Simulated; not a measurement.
**One crystal, many levels of theory: GaS (layers cut from the bulk crystal)**

Which level of theory is worth its cost for the gap of GaS (layers cut from the bulk crystal)?

Method: density functionals, hybrids and G0W0, plane waves, PAW.

**1. Set-up**

The cell holds 12 atoms: 6 S and 6 Ga. Its edges and angles: a = 3.547 Å, b = 3.547 Å, c = 62.400 Å, α = 90.0°, β = 90.0°, γ = 120.0°. It derives from GaS. Regions: layer 1, 4 atoms (2 S and 2 Ga); layer 2, 4 atoms (2 S and 2 Ga); layer 3, 4 atoms (2 S and 2 Ga). Vacuum lies along c.

The structure was relaxed with PBEsol-D3(BJ). At the settings of the band run the largest force is still 0.06 eV/Å. The runs that relaxed it are not among those shown. The Coulomb interaction is cut off across the vacuum.

**2. PBEsol on the 6×6×1 mesh**

Levels along a band path, at the cheap level, show where the edges lie and whether the meshes to come will hold them.

This step: DFT, PBEsol, plane waves, PAW; PAW set soft_1.

File input.yaml:

```yaml
crystal:
  lattice:
    - [3.546682713, 0.0, 0.0]
    - [-1.7733413565, 3.0715173286, 0.0]
    - [0.0, 0.0, 62.4]
  atoms:
    - { symbol: S, position: [0.7619484633, 0.2380515367, 0.3430951414] }
    - { symbol: Ga, position: [0.0952817967, 0.9047182033, 0.3605899108] }
    - { symbol: Ga, position: [0.0952817967, 0.9047182033, 0.3993450493] }
    - { symbol: S, position: [0.42861513, 0.57138487, 0.4167688374] }
    - { symbol: S, position: [0.0952817967, 0.9047182033, 0.4632250807] }
    - { symbol: Ga, position: [0.42861513, 0.57138487, 0.4806389071] }
    - { symbol: Ga, position: [0.42861513, 0.57138487, 0.5193610929] }
    - { symbol: S, position: [0.7619484633, 0.2380515367, 0.5367749193] }
    - { symbol: S, position: [0.42861513, 0.57138487, 0.5832311626] }
    - { symbol: Ga, position: [0.7619484633, 0.2380515367, 0.6006549507] }
    - { symbol: Ga, position: [0.7619484633, 0.2380515367, 0.6394100892] }
    - { symbol: S, position: [0.0952817967, 0.9047182033, 0.6569048586] }
  periodic: [true, true, false]
kpoints:
  mp_grid: { grid: [6, 6, 1] }
  band_path:
    path:
      - [0, 0, 0]
      - [0.5, 0, 0]
      - [0.3333333333333, 0.3333333333333, 0]
      - [0, 0, 0]
    npoints: 10
hamiltonian:
  xc: pbesol
  pseudopotentials: { kind: paw, paw: { folder: soft_1 }, xc_functional: pbe }
scf:
  occupations: { method: fermi_dirac, width: 0.02 }
  n_extra_bands: 8
output:
  eigenvalues: true
  forces: true
  stress: true
  write_density: true
  write_potential: true
  elf: true
  volumetric_format: npy
```

On the command line:

```sh
dft run input.yaml --threads 4 --pin off --max-ram 17510MiB --backend cpu --events-out ev --progress --plain --runs-dir out
```

Numbers of over 12 decimals in the logs are rounded to 6 here.

The log of the run:

```text
scf.n_extra_bands = 8 over 57 filled bands (N_el = 114.0): the run solves 65 bands
Engine: dft, aarch64-unknown-linux-gnu
Pseudopotentials: kind: paw
Pseudopotential: S, paw, valence charge 6, recommended cutoff 420 eV (normal), soft_1/S.paw
Pseudopotential: Ga, paw, valence charge 13, recommended cutoff 420 eV (normal), soft_1/Ga.paw
Functional definition: PBEsol
  exchange = pbesol_x
  correlation = pbesol_c
Crystal: 12 atoms, lattice volume = 679.767 Å³
Basis set: ecut = 420 eV, 13163 PW (Γ), exchange–correlation on 48×48×864 points (8 copies of the dense FFT grid, shifted against one another)
Bands: 65, of which v1, the nominal top of the filled ones, is band 57 counted from 1 (56 counted from 0)
Symmetry: 12 space group operations
Space group: P-3m1 (ITA 164), of the structure as read, at distance tolerance 8.8e-5 Å
k-points: 7 of 36
Non-local potential: S, projectors of the file, l = 0: 2, l = 1: 2, l = 2: 1
Non-local potential: Ga, projectors of the file, l = 0: 2, l = 1: 2, l = 2: 3, l = 3: 1
PAW form: soft (Blöchl's): semilocal exchange-correlation on the pseudo side does not see the compensation charge
PAW frozen core: S, regenerated for the run's functional, and the local potential with it (the file was generated under x = pbe(κ = 0.804, μ = 0.219515), c = pbe(β = 0.066725))
PAW frozen core: Ga, regenerated for the run's functional, and the local potential with it (the file was generated under x = pbe(κ = 0.804, μ = 0.219515), c = pbe(β = 0.066725))
PAW one-centre angular grid: S, 110 points (default); XC on 64 Gauss nodes
PAW one-centre angular grid: Ga, 590 points (default); XC on 64 Gauss nodes
Initial density: superposition of atomic densities (neutral atoms: chi_scale 0, normalization atom)
Initial wavefunctions: pseudopotential atomic-orbital guess
Functional: x = pbesol(κ = 0.804, μ = 0.123457), c = pbesol(β = 0.046)
SCF iter   1: F=—  HF=-27777.508658 eV  |F-HF|=—  |Δ(HF+E_count)|=         —  Δρ=2.59e-2  dr2=4.72e0  ethr=3.10e-3  ⟨swp⟩=12.6  Hψ=2702  notcnv=0
preconditioner: auto → Resta (q_TF=auto, 2.026 Å⁻¹)  ε∞=2.3  [insulator: Δε(μ)=2.061 eV  Ē_g=13.144 eV  σ=0.020 eV  W_gap=1.00  n_scr=40 (ndim 8)  ℏωp=15.2 eV  f_vac=0.629  D(μ)=0.00/eV (n_scr^D=0)  ε∞_Penn≈2.3  vacuum switching on, ρ_ref=1.3e-2 e/Å³]
SCF iter   2: F=—  HF=-27776.423061 eV  |F-HF|=—  |Δ(HF+E_count)|=    1.09e0  Δρ=1.39e-2  dr2=9.11e-1  ethr=3.10e-3  ⟨swp⟩=4.3  Hψ=1165  notcnv=0  defer=14
SCF iter   3: F=—  HF=-27776.341213 eV  |F-HF|=—  |Δ(HF+E_count)|=   8.18e-2  Δρ=5.51e-3  dr2=1.87e-1  ethr=7.99e-4  ⟨swp⟩=4.0  Hψ=989  notcnv=0  defer=14
SCF iter   4: F=—  HF=-27776.318847 eV  |F-HF|=—  |Δ(HF+E_count)|=   2.24e-2  Δρ=1.49e-3  dr2=1.14e-2  ethr=1.64e-4  ⟨swp⟩=3.9  Hψ=1154  notcnv=0  defer=14
SCF iter   5: F=—  HF=-27776.318409 eV  |F-HF|=—  |Δ(HF+E_count)|=   4.38e-4  Δρ=3.45e-4  dr2=2.17e-3  ethr=1.00e-5  ⟨swp⟩=2.6  Hψ=1099  notcnv=0  defer=14
SCF iter   6: F=—  HF=-27776.318131 eV  |F-HF|=—  |Δ(HF+E_count)|=   2.78e-4  Δρ=1.79e-4  dr2=6.92e-4  ethr=1.90e-6  ⟨swp⟩=2.7  Hψ=979  notcnv=0  defer=14
SCF iter   7: F=—  HF=-27776.318188 eV  |F-HF|=—  |Δ(HF+E_count)|=   5.70e-5  Δρ=8.52e-5  dr2=9.83e-5  ethr=6.07e-7  ⟨swp⟩=3.3  Hψ=960  notcnv=0  defer=14
SCF iter   8: F=—  HF=-27776.318408 eV  |F-HF|=—  |Δ(HF+E_count)|=   2.20e-4  Δρ=2.77e-5  dr2=7.58e-6  ethr=8.62e-8  ⟨swp⟩=2.7  Hψ=941  notcnv=0  defer=14
SCF iter   9: F=—  HF=-27776.318414 eV  |F-HF|=—  |Δ(HF+E_count)|=   6.37e-6  Δρ=9.85e-6  dr2=2.27e-6  ethr=6.65e-9  ⟨swp⟩=2.7  Hψ=1044  notcnv=0  defer=14
SCF iter  10: F=—  HF=-27776.318414 eV  |F-HF|=—  |Δ(HF+E_count)|=   1.91e-7  Δρ=3.02e-6  dr2=1.42e-7  ethr=1.99e-9  ⟨swp⟩=2.9  Hψ=885  notcnv=0  defer=14
SCF iter  11: F=-27776.318414 eV  HF=-27776.318414 eV  |F-HF|=8.16e-9  |Δ(HF+E_count)|=   1.82e-8  Δρ=8.86e-7  dr2=5.00e-9  ethr=8.77e-11  ⟨swp⟩=26.7  Hψ=5333  notcnv=0
SCF 1 converged in 11 iterations: F = -27776.318414 eV  dr2 = 5.00e-9
[...]
NSCF: frozen V_eff on 31 k-points
SCF converged after 11 iterations
Free energy (F): -27776.318414 eV
Harris-Foulkes:  -27776.318414 eV  (|F-HF|=8.16e-9)
Internal energy: -27776.318414 eV  (E = F + TS)
E sigma→0 (E₀):  -27776.318414 eV
Fermi energy:    -4.808100 eV
--- Per-component energies (eV) ---
  E_band       = -1834.100741
  E_kinetic    = 1306.606920
  E_local      = -904575.362739  (includes V_loc(G=0)·N_el)
  E_nonlocal   = -343.557844
  E_hartree    = 452555.361117
  E_xc         = -905.578702
  E_vxc        = -832.375962  (∫ρ·V_xc dr)
  E_paw        = -15265.929538  (= ΣΔE_a)
  E_vpaw       = -2500.128991  (= ΣTr[D̂ρ^β])
  E_aug_tail   = -0.001258  (compensation charges beyond the density's cutoff)
  E_ewald      = 439446.594059
  E_core_change = 5.549571  (= ΣΔE_core)
  E_smearing   = -0.000000  (= −TS)
  E_closure    = -0.000000  (closes the sum)
  Σ components = -27776.318414   (vs F -27776.318414, Δ=0.00e0)
--- Forces (eV/Å), atoms counted from 1 ---
  atom   1  S     -0.00000000    -0.00000000    -0.06110116
  atom   2  Ga     0.00000000    -0.00000000    -0.04433283
  atom   3  Ga     0.00000000     0.00000000    -0.02944307
  atom   4  S      0.00000000     0.00000000    -0.00623008
  atom   5  S      0.00000000    -0.00000000    -0.00015321
  atom   6  Ga     0.00000000    -0.00000000     0.01286617
  atom   7  Ga     0.00000000     0.00000000    -0.01286617
  atom   8  S      0.00000000     0.00000000     0.00015321
  atom   9  S      0.00000000    -0.00000000     0.00623008
  atom  10  Ga    -0.00000000    -0.00000000     0.02944307
  atom  11  Ga     0.00000000     0.00000000     0.04433283
  atom  12  S      0.00000000     0.00000000     0.06110116
  max |Σ_I F_I| component: 1.39e-17 eV/Å
--- 2D stress c σ (N/m, compression-positive) ---
        4.100907      -0.000000       0.000000
       -0.000000       4.100907       0.000000
        0.000000       0.000000       0.000000
  P = ½ c Tr σ = 4.1009 N/m
--- Band table (eV; the first three rows and the last of 7) ---
  k-point 0: bands = [... 53 lower, -6.9234, -6.8966, -6.3011, -5.6675, -3.7142, -3.4294, -3.1822, -2.6049, ... 4 higher]
  k-point 1: bands = [... 53 lower, -7.2704, -6.5575, -6.1682, -5.7877, -2.7857, -2.7008, -2.5967, -2.0249, ... 4 higher]
  k-point 2: bands = [... 53 lower, -7.8659, -6.7519, -6.6616, -6.5955, -3.7154, -3.4715, -3.2481, -2.9367, ... 4 higher]
  k-point 6: bands = [... 53 lower, -8.1952, -7.5739, -7.5739, -7.4937, -3.2447, -3.2447, -2.9515, -2.8665, ... 4 higher]
```

It took 19 s on 4 threads of Arm Neoverse V2, shared host; peak memory 1.6 GiB; 74 s of CPU time.

This step gave:

```
filled bands                    : 57
gap                             : 1.733 eV
valence top at                  : k = (0.033, 0.033, 0.000)
conduction bottom at            : M
least direct gap                : 1.953 eV
cell height                     : 62.40 Å
thickness between outer atoms   : 19.58 Å
ionisation potential (top face) : 5.660 eV
electron affinity (top face)    : 3.927 eV
```

The gap is indirect, with the least direct gap 0.22 eV higher.

**3. PBEsol+SOC on the 6×6×1 mesh**

The many-body steps leave out spin-orbit coupling, so its effect is taken from a two-component run, with twice the bands.

This step: DFT, PBEsol with spin-orbit coupling, plane waves, PAW; PAW set soft_1.

Changes to input.yaml since step 2:

```diff
@@ -23,13 +23,16 @@
     path:
-      - [0, 0, 0]
-      - [0.5, 0, 0]
-      - [0.3333333333333, 0.3333333333333, 0]
-      - [0, 0, 0]
-    npoints: 10
+      - [0.0, 0.0, 0.0]
+      - [0.5, 0.0, 0.0]
+      - [0.3333333333, 0.3333333333, 0.0]
+      - [0.0333333333, 0.0333333333, 0.0]
+    npoints: 1
 hamiltonian:
   xc: pbesol
-  pseudopotentials: { kind: paw, paw: { folder: soft_1 }, xc_functional: pbe }
+  pseudopotentials: { kind: paw_fr, paw: { folder: soft_1 }, xc_functional: pbe }
 scf:
-  occupations: { method: fermi_dirac, width: 0.02 }
-  n_extra_bands: 8
+  occupations: { method: fixed }
+  n_extra_bands: 16
+magnetization:
+  noncollinear: true
+  spin_orbit: true
 output:
@@ -38,5 +41 @@
   stress: true
-  write_density: true
-  write_potential: true
-  elf: true
-  volumetric_format: npy
```

The log of the run:

```text
[...]
non-collinear run that drives no moment, with spin-orbit: no starting moment large enough to seed its density (crystal.atoms[].spin), no starting occupations that ask for one, no magnetisation constraint and no magnetic field, so the semilocal B_xc is pinned to zero
Crystal: 12 atoms, lattice volume = 679.767 Å³
Basis set: ecut = 420 eV, 13163 PW (Γ), exchange–correlation on 48×48×864 points (8 copies of the dense FFT grid, shifted against one another)
Bands: 130, of which v1, the nominal top of the filled ones, is band 114 counted from 1 (113 counted from 0)
Symmetry: 12 space group operations + 12 with time reversal
[...]
k-points: 7 of 36
Projection manifold: j_resolved (fully-relativistic pseudo-atomic orbitals)
[...]
atom   8  S     -0.00000000     0.00000000    -0.00123315
  atom   9  S     -0.00000000    -0.00000000     0.00756260
  atom  10  Ga     0.00000000    -0.00000000     0.03013973
  atom  11  Ga     0.00000000     0.00000000     0.04366571
  atom  12  S      0.00000000     0.00000000     0.05971762
  max |Σ_I F_I| component: 3.82e-17 eV/Å
--- 2D stress c σ (N/m, compression-positive) ---
        4.073055      -0.000000       0.000000
       -0.000000       4.073055       0.000000
        0.000000       0.000000       0.000000
  P = ½ c Tr σ = 4.0731 N/m
--- Band table (eV; the first three rows and the last of 7) ---
  k-point 0: bands = [... 110 lower, -6.2978, -6.2978, -5.6655, -5.6655, -3.7135, -3.7135, -3.4289, -3.4289, ... 12 higher]
  k-point 1: bands = [... 110 lower, -6.1671, -6.1671, -5.7869, -5.7869, -2.7859, -2.7859, -2.7009, -2.7009, ... 12 higher]
  k-point 2: bands = [... 110 lower, -6.6608, -6.6608, -6.5947, -6.5947, -3.7153, -3.7153, -3.4715, -3.4715, ... 12 higher]
  k-point 6: bands = [... 110 lower, -7.5723, -7.5723, -7.4939, -7.4939, -3.2456, -3.2456, -3.2438, -3.2438, ... 12 higher]
[key lines of the parts left out:]
SCF converged after 11 iterations
Magnetization: |M| = 0.0000 μB,  M = (+0.0000, +0.0000, +0.0000) μB
Free energy (F): -27776.805541 eV
Fermi energy:    -5.665460 eV
```

Wall time 1.8 min (4 threads); peak memory 4.8 GiB.

This step gave:

```
gap                             : 1.731 eV
valence top at                  : k = (0.033, 0.033, 0.000)
conduction bottom at            : M
least direct gap                : 1.952 eV
cell height                     : 62.40 Å
thickness between outer atoms   : 19.58 Å
ionisation potential (top face) : 5.658 eV
electron affinity (top face)    : 3.927 eV
```

The gap is that of PBEsol.

**4. HSE06 on the 6×6×1 mesh**

The screened hybrid is the usual rung above semilocal functionals: a quarter of exact exchange, cut off beyond a few ångström.

This step: DFT, HSE06, plane waves, PAW; PAW set soft_1.

Changes to input.yaml since step 3:

```diff
@@ -29,13 +29,8 @@
 hamiltonian:
-  xc: pbesol
-  pseudopotentials: { kind: paw_fr, paw: { folder: soft_1 }, xc_functional: pbe }
+  xc: hse06
+  pseudopotentials: { kind: paw, paw: { folder: soft_1 } }
 scf:
   occupations: { method: fixed }
-  n_extra_bands: 16
-magnetization:
-  noncollinear: true
-  spin_orbit: true
+  n_extra_bands: 8
 output:
   eigenvalues: true
-  forces: true
-  stress: true
```

The log of the run:

```text
[...]
davidson cushion auto → on  (no smearing: the cushion is to keep the highest requested band from converging to the state above it; pin scf.eigensolver.cushion to override)
Crystal: 12 atoms, lattice volume = 679.767 Å³
Basis set: ecut = 420 eV, 13163 PW (Γ)
Bands: 65, of which v1, the nominal top of the filled ones, is band 57 counted from 1 (56 counted from 0)
Symmetry: 12 space group operations
[...]
k-points: 7 of 36
[...]
k-point 0: bands = [... 53 lower, -7.6093, -7.4920, -6.8652, -6.2137, -3.1672, -2.9111, -2.6543, -2.0360, ... 4 higher]
  k-point 1: bands = [... 53 lower, -7.9793, -7.1658, -6.7631, -6.3658, -2.2638, -2.1760, -2.0584, -1.4813, ... 4 higher]
  k-point 2: bands = [... 53 lower, -8.6223, -7.3571, -7.2773, -7.2171, -3.3801, -3.1241, -2.8437, -2.5006, ... 4 higher]
  k-point 6: bands = [... 53 lower, -9.0297, -8.2326, -8.2326, -8.1577, -2.9432, -2.9432, -2.6372, -2.5705, ... 4 higher]
  the weakly bound empty levels are not read free of the cell's end (exact_exchange)
[key lines of the parts left out:]
Free energy (F): -28124.586247 eV
Fermi energy:    -6.213669 eV
```

Elapsed: 7.6 min, on 4 threads; peak memory 13 GiB.

Numbers from this step:

```
gap                             : 2.534 eV
valence top at                  : Γ
conduction bottom at            : M
least direct gap                : 3.046 eV
ionisation potential (top face) : 6.214 eV
electron affinity (top face)    : 3.679 eV
```

The gap stands +0.80 eV against PBEsol.

**5. G0W0@PBEsol, 6×6×1 mesh, 545 empty bands, screening to 50 eV, PAW set soft_1 files**

Now the one-shot GW correction: screening in the RPA, then the self-energy of the levels asked for. This step takes PAW set soft_1 files.

This step: G0W0 on PBEsol, plane waves, PAW; PAW set soft_1.

Changes to input.yaml since step 4:

```diff
@@ -21,16 +21,13 @@
   mp_grid: { grid: [6, 6, 1] }
-  band_path:
-    path:
-      - [0.0, 0.0, 0.0]
-      - [0.5, 0.0, 0.0]
-      - [0.3333333333, 0.3333333333, 0.0]
-      - [0.0333333333, 0.0333333333, 0.0]
-    npoints: 1
 hamiltonian:
-  xc: hse06
-  pseudopotentials: { kind: paw, paw: { folder: soft_1 } }
+  xc: pbesol
+  pseudopotentials: { kind: paw, paw: { folder: soft_1 }, xc_functional: pbe }
 scf:
   occupations: { method: fixed }
-  n_extra_bands: 8
-output:
-  eigenvalues: true
+  convergence: { dr2_threshold: 1.0e-10 }
+gw:
+  n_empty_bands: 545
+  ecut_chi: 50.0
+  qp_bands: [v4, c4]
+  qp_kpoints: band_edges
+  screening: { model: contour_deformation }
```

The log of the run:

```text
[...]
Crystal: 12 atoms, lattice volume = 679.767 Å³
Basis set: ecut = 420 eV, 13163 PW (Γ)
Bands: 69, of which v1, the nominal top of the filled ones, is band 57 counted from 1 (56 counted from 0)
Symmetry: 12 space group operations
[...]
k-points: 7 of 36
[...]
0    61     -2.6048    -8.8042    -3.9000   -13.6697  0.7922    -1.6258    -1.6393  root
[...]
6    58     -3.2446    -7.1077    -3.4929   -11.1537  0.7924    -2.6876    -2.6916  root
     6    59     -3.2446    -7.1077    -3.4929   -11.1537  0.7924    -2.6876    -2.6916  root
     6    60     -2.9514    -7.6192    -3.5232   -11.7827  0.7861    -2.3050    -2.3111  root
     6    61     -2.8664    -7.5087    -3.5126   -11.6419  0.7840    -2.2399    -2.2459  root
[key lines of the parts left out:]
SCF converged after 15 iterations
Free energy (F): -27776.318474 eV
Fermi energy:    -5.667398 eV
```

The job ended after 14 min (4 threads; peak memory 5.8 GiB; 53 min of CPU time).

This step gave:

| Item | Value |
| --- | --- |
| bands summed | 602 |
| plane waves in the screening matrix | 515 |
| G0W0 gap on the mesh | 2.534 eV |
| k of the valence top | 0, 0, 0 |
| k of the conduction bottom | 0, -0.5, 0 |
| starting gap on the mesh | 1.740 eV |
| least direct G0W0 gap on the computed points | 3.155 eV |

The gap on the mesh goes from 1.74 eV to 2.53 eV, a correction of +0.79 eV. Between the two edge states, bare exchange in place of the xc potential would open the gap by 5.68 eV, and correlation takes back 4.88 eV.

**6. Gap and cost by level**

Times are wall times on 4 threads of Arm Neoverse V2, shared host, good to a factor of about two. G0W0 rows are gaps on the mesh, lowered by the amount that the mesh misses the start's edges, a rough step that assumes the same correction there, and left as they are where G0W0 moved an edge. Each GW time includes its own self-consistent start, and the row with a band path holds that path's cost.

```csv
level,mesh,"empty bands, cutoff",gap (eV),least direct gap (eV),time
PBEsol,6×6×1,-,1.73,1.95,19 s
PBEsol+SOC,6×6×1,-,1.73,1.95,1.8 min
HSE06,6×6×1,-,2.53,3.05,7.6 min
G0W0@PBEsol,6×6×1,"545, 50 eV",2.53,-,14 min
```

**7. What came out**

* PBEsol: 1.73 eV
* PBEsol+SOC: 1.73 eV
* HSE06: 2.53 eV
* G0W0@PBEsol: 2.53 eV (602 bands)
* how G0W0 is read: gap on the mesh, lowered by the amount that the mesh misses the start's edges, a rough step that assumes the same correction there
* known limits: not at the basis limit; coarse mesh for a sheet; no spin-orbit coupling

In words: The lowest rung within 0.25 eV of G0W0@PBEsol is HSE06 (2.53 eV). Of the functionals, HSE06 lies nearest G0W0@PBEsol (+0.01 eV). Spin-orbit coupling changes the PBEsol gap by −0.001 eV; only rows marked SOC hold it. Bands and cutoff are finite, so the gap is not at the basis limit. The miss can reach some tenths of an eV and take either sign; the mesh is an error of its own. The mesh in the plane is coarse for a sheet; gap and any exciton binding can still move on denser ones.

[Paths, hosts, dates, memory and timing lines, banners, echoed tables and standing remarks are left out of the program output.]

[Logs are printed without paths, hosts, clocks, repeated set-up lines and the standing remarks that a program may print on its own settings, such as how far it seeks lower states.]

[Runs of the session that timed out or met a known fault of the program may be left out.]

[Cells called generated may have been cut or substituted from an entry of the Crystallography Open Database or the Materials Project.]

[Hosts, paths, dates, database ids (printed as entryN), source tags and the programs' standing remarks are cut or masked in the printed files.]
